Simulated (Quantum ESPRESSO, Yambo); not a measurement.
# Excitons of ZrS2 (P-3m1): kernels and approximations, part 4 of 4

Aim: follow the lowest exciton of ZrS2 (P-3m1) as the mesh is refined.

Quantum ESPRESSO 7.5 and Yambo 5.3.0; PBE and many-body steps on it, plane waves. Known limits of the many-body steps: not at the basis limit; no spin-orbit coupling; bindings not settled in the k mesh.

So far. Step 16 (k mesh (9×9×6)): The lowest state lies at 2.647 eV, 0.205 eV under the direct gap. Step 17 (Empty states on the mesh, 12×12×6 mesh, 31 bands): On this mesh the gap is 1.031 eV.

### Step 18. Conversion and set-up

This step: Yambo 5.3.0; conversion and set-up on PBE, plane waves, norm-conserving pseudopotentials.

On the command line:

```
(cd o/x.save; p2y > p2y.log; mv SAVE ../..); yambo > setup.log
```

Output:

```text
 Yambo, version 5.3.0

 [02] CORE Variables Setup
 =========================

  [02.01] Unit cells
  ==================

  Cell kind             :  HCP
  Atoms in the cell     :  Zr  S
  number of Zr atoms    :  1
  number of S  atoms    :  2

  List of atomic masses
  Mass of Zr    :  91.22400
  Mass of S     :  32.06000

  List of atomic coordinates    : [cc]
  Zr1       :  0.000000  0.000000  0.000000  order 1
  S1       :  3.487851  2.013712  8.700005  order 2
  S2       : -0.34879E-09   4.0274       2.7160      order 3

[...]
BZ  Q-points                                      :   864

 K/Q-points units:
 rlu = crystal or reduced units; cc = cartesian coordinates; iku = interal k-units

 Q [  1]        [rlu]:  0.000000  0.000000  0.000000
 Q [  2]        [rlu]:  0.000000  0.000000  0.166667
 Q [  3]        [rlu]:  0.000000  0.000000  0.333333
[...]
[... 38 further rows ...]
 Q [ 49]        [rlu]:  0.166667  0.166667  0.000000
 Q [ 50]        [rlu]:  0.166667  0.166667  0.166667

 Remaining 50 points informations can be written running with -fatlog

  [03.01] X indexes
  =================

   [03.01.01] Sigma indexes
   ========================

 [06] Game Over & Game summary
```

Hardware: 1 MPI rank of Arm Neoverse V1, shared host.

### Step 19. k mesh (12×12×6)

This step: Bethe-Salpeter equation on PBE with a scissors shift, plane waves, norm-conserving pseudopotentials.

The input, bse15.in:

```
optics
bss
bse
em1s
dipoles
rim_cut
RandQpts= 1000000
RandGvec= 1 RL
Chimod= "HARTREE"
BSKmod= "SEX"
BSEmod= "resonant"
BSSmod= "h"
BSENGexx= 30 Ry
BSENGBlk= 4 Ry
% BSEQptR
 1 | 1 |
%
% BSEBands
 10 | 15 |
%
% BEnRange
 0 | 6 | eV
%
% BDmRange
 0.1 | 0.1 | eV
%
BEnSteps= 121
% BLongDir
 1 | 0 | 0 |
%
% BndsRnXs
 1 | 31 |
%
NGsBlkXs= 4 Ry
% LongDrXs
 1 | 1 | 1 |
%
% KfnQP_E
 1.225 | 1.0 | 1.0 |
%
BSHayTrs= -0.02
```

On the command line:

```
OMP_NUM_THREADS=1 mpirun -n 4 yambo -F bse15.in -J bse15 -C bse15 > bse15.log
```

Output:

```text
 Yambo, version 5.3.0

 [02] CORE Variables Setup
 =========================

  [... cell, symmetries and grids as in the set-up ...]

  [02.05] Energies & Occupations
  ==============================

  [X] === General ===
  [X] Electronic Temperature                        :  0.000000  0.000000 [eV K]
  [X] Bosonic    Temperature                        :  0.000000  0.000000 [eV K]
  [X] Finite Temperature mode                       : no
  [X] El. density                                   :  0.33666E+24 [cm-3]
[...]
[BSE] WF phases found       :  91.11111 [o/o]

   [08.01.06] BSE solver(s) @q1
   ============================

   [08.01.07] Haydock Solver in the optics basis @q1 using the hermitian scheme
   ============================================================================

   Accuracy (requested)      : -0.020000 [o/o]

   [WARNING] [EPS_extend] Possible inaccuracy in the EPS prolungation

   [WARNING] [EPS_extend] Possible inaccuracy in the EPS prolungation

   [WARNING] [EPS_extend] Possible inaccuracy in the EPS prolungation

   [WARNING] [EPS_extend] Possible inaccuracy in the EPS prolungation
   Iterations                :   48

 [11] Game Over & Game summary
```

Hardware: 4 MPI ranks.

This step gave:

```
transitions in the window           : 7776
direct gap of the transition levels : 2.853 eV
```

The window of bands is narrower than in the first exciton run, so this row is not like for like with it.

### Step 20. The runs together

| run | mesh | transitions | broadening (eV) | direct gap (eV) | lowest state (eV) | binding (eV) | mesh cell's term (eV) | tallest peak (eV) | height |
| --- | --- | --- | --- | --- | --- | --- | --- | --- | --- |
| excitons | 6×6×4 | 4320 | 0.1 | 2.853 | 2.561 | 0.292 | 0.199 | 3.15 | 33.8 |
| levels from G0W0 | 6×6×4 | 2592 | 0.1 | 2.811 | 2.541 | 0.270 | 0.199 | 3.00 | 33.1 |
| triplet (no exchange term) | 6×6×4 | 2592 | 0.1 | 2.853 | 2.548 | 0.304 | 0.199 | - | - |
| field along z | 6×6×4 | 4320 | 0.1 | 2.853 | - | - | - | 3.75 | 5.48 |
| beyond Tamm-Dancoff | 6×6×4 | 1296 | 0.1 | 2.853 | 2.561 | 0.291 | 0.199 | 3.15 | 31.8 |
| finite momentum (q 2) | 6×6×4 | 1296 | 0.1 | - | 2.559 | - | - | 3.95 | 5.08 |
| finite momentum (q 3) | 6×6×4 | 1296 | 0.1 | - | 2.556 | - | - | 4.00 | 2.34 |
| RPA with local fields (no direct term) | 6×6×4 | 4320 | 0.1 | 2.853 | - | - | - | 3.55 | 34.0 |
| k mesh (9×9×6) | 9×9×6 | 4374 | 0.1 | 2.853 | 2.647 | 0.205 | 0.147 | 3.05 | 32.9 |
| k mesh (12×12×6) | 12×12×6 | 7776 | 0.1 | 2.853 | - | - | - | 3.05 | 25.0 |

### Step 21. Summary of results

| Quantity | Value |
| --- | --- |
| excitons | lowest state 2.561 eV (not settled in the k mesh) |
| levels from G0W0 | lowest state 2.541 eV (not settled in the k mesh) |
| triplet (no exchange term) | lowest state 2.548 eV (not settled in the k mesh) |
| field along z | tallest peak 3.8 eV |
| beyond Tamm-Dancoff | lowest state 2.561 eV (not settled in the k mesh) |
| finite momentum (q 2) | lowest state 2.559 eV (not settled in the k mesh) |
| finite momentum (q 3) | lowest state 2.556 eV (not settled in the k mesh) |
| RPA with local fields (no direct term) | tallest peak 3.5 eV |
| k mesh (9×9×6) | lowest state 2.647 eV (not settled in the k mesh) |
| k mesh (12×12×6) | tallest peak 3.0 eV |

On the 6×6×4 mesh the lowest exciton lies at 2.561 eV, 0.292 eV below the direct gap; one cell of the mesh carries a screened Coulomb term of 0.20 eV by a cubic estimate, rough for this lattice, so this binding is not shown settled. That state is dark or weak; the first strong one lies at 2.582 eV. Bindings below are those of the lowest state. Levels from G0W0, against «excitons (6×6×4)»: the lowest state moves by −0.020 eV (keys changed: BSEBands, BEnRange, BEnSteps, KfnQP_E and the band window). Triplet (no exchange term), against «excitons (6×6×4)»: the lowest state moves by −0.012 eV (keys changed: BSEBands, BSENGexx, BEnRange, BEnSteps and the band window). Triplets are dark. Field along z, against «excitons (6×6×4)»: the tallest peak goes from 3.15 eV to 3.75 eV (keys changed: BSSmod, BLongDir and BSHayTrs). Beyond Tamm-Dancoff, against «excitons (6×6×4)»: the lowest state stays within 0.01 eV (keys changed: BSEBands, BSEmod, BEnRange, BEnSteps and the band window). Finite momentum (q 2), against «excitons (6×6×4)»: the lowest state stays within 0.01 eV (keys changed: BSEBands, BSEQptR, BEnRange, BEnSteps and the band window). Finite momentum (q 3), against «excitons (6×6×4)»: the lowest state stays within 0.01 eV (keys changed: BSEBands, BSEQptR, BEnRange, BEnSteps and the band window). RPA with local fields (no direct term), against «excitons (6×6×4)»: the tallest peak goes from 3.15 eV to 3.55 eV (keys changed: BSKmod, BSSmod and BSHayTrs). k mesh (9×9×6), against «excitons (6×6×4)»: the lowest state moves by +0.087 eV (keys changed: BndsRnXs, NGsBlkXs, BSEBands, BSENGBlk, BEnRange, BEnSteps, the mesh and the band window). k mesh (12×12×6), against «k mesh (9×9×6)»: the tallest peak stays (keys changed: BSSmod, BSHayTrs and the mesh). A rigid shift treats all transitions alike. In the G0W0 table the openings from the upper filled bands to the empty bands at the same k run from +0.99 to +1.61 eV (median +1.25), where the shift is +1.23 eV, so peaks stand off by such differences. Lines within a few meV of each other can be one level split by numerical noise, or distinct levels. Screening is static and electronic alone, and only transitions inside the band window count. The many-body steps are scalar-relativistic: spin-orbit coupling is not in them.

[Paths, hosts, dates, memory and timing lines, banners, echoed tables and standing remarks are left out of the program output.]

[Logs are printed without paths, hosts, clocks, repeated set-up lines and the standing remarks that a program may print on its own settings, such as how far it seeks lower states.]

[Runs of the session that timed out or met a known fault of the program may be left out.]

[Hosts, paths, dates, database ids (printed as entryN), source tags and the programs' standing remarks are cut or masked in the printed files.]
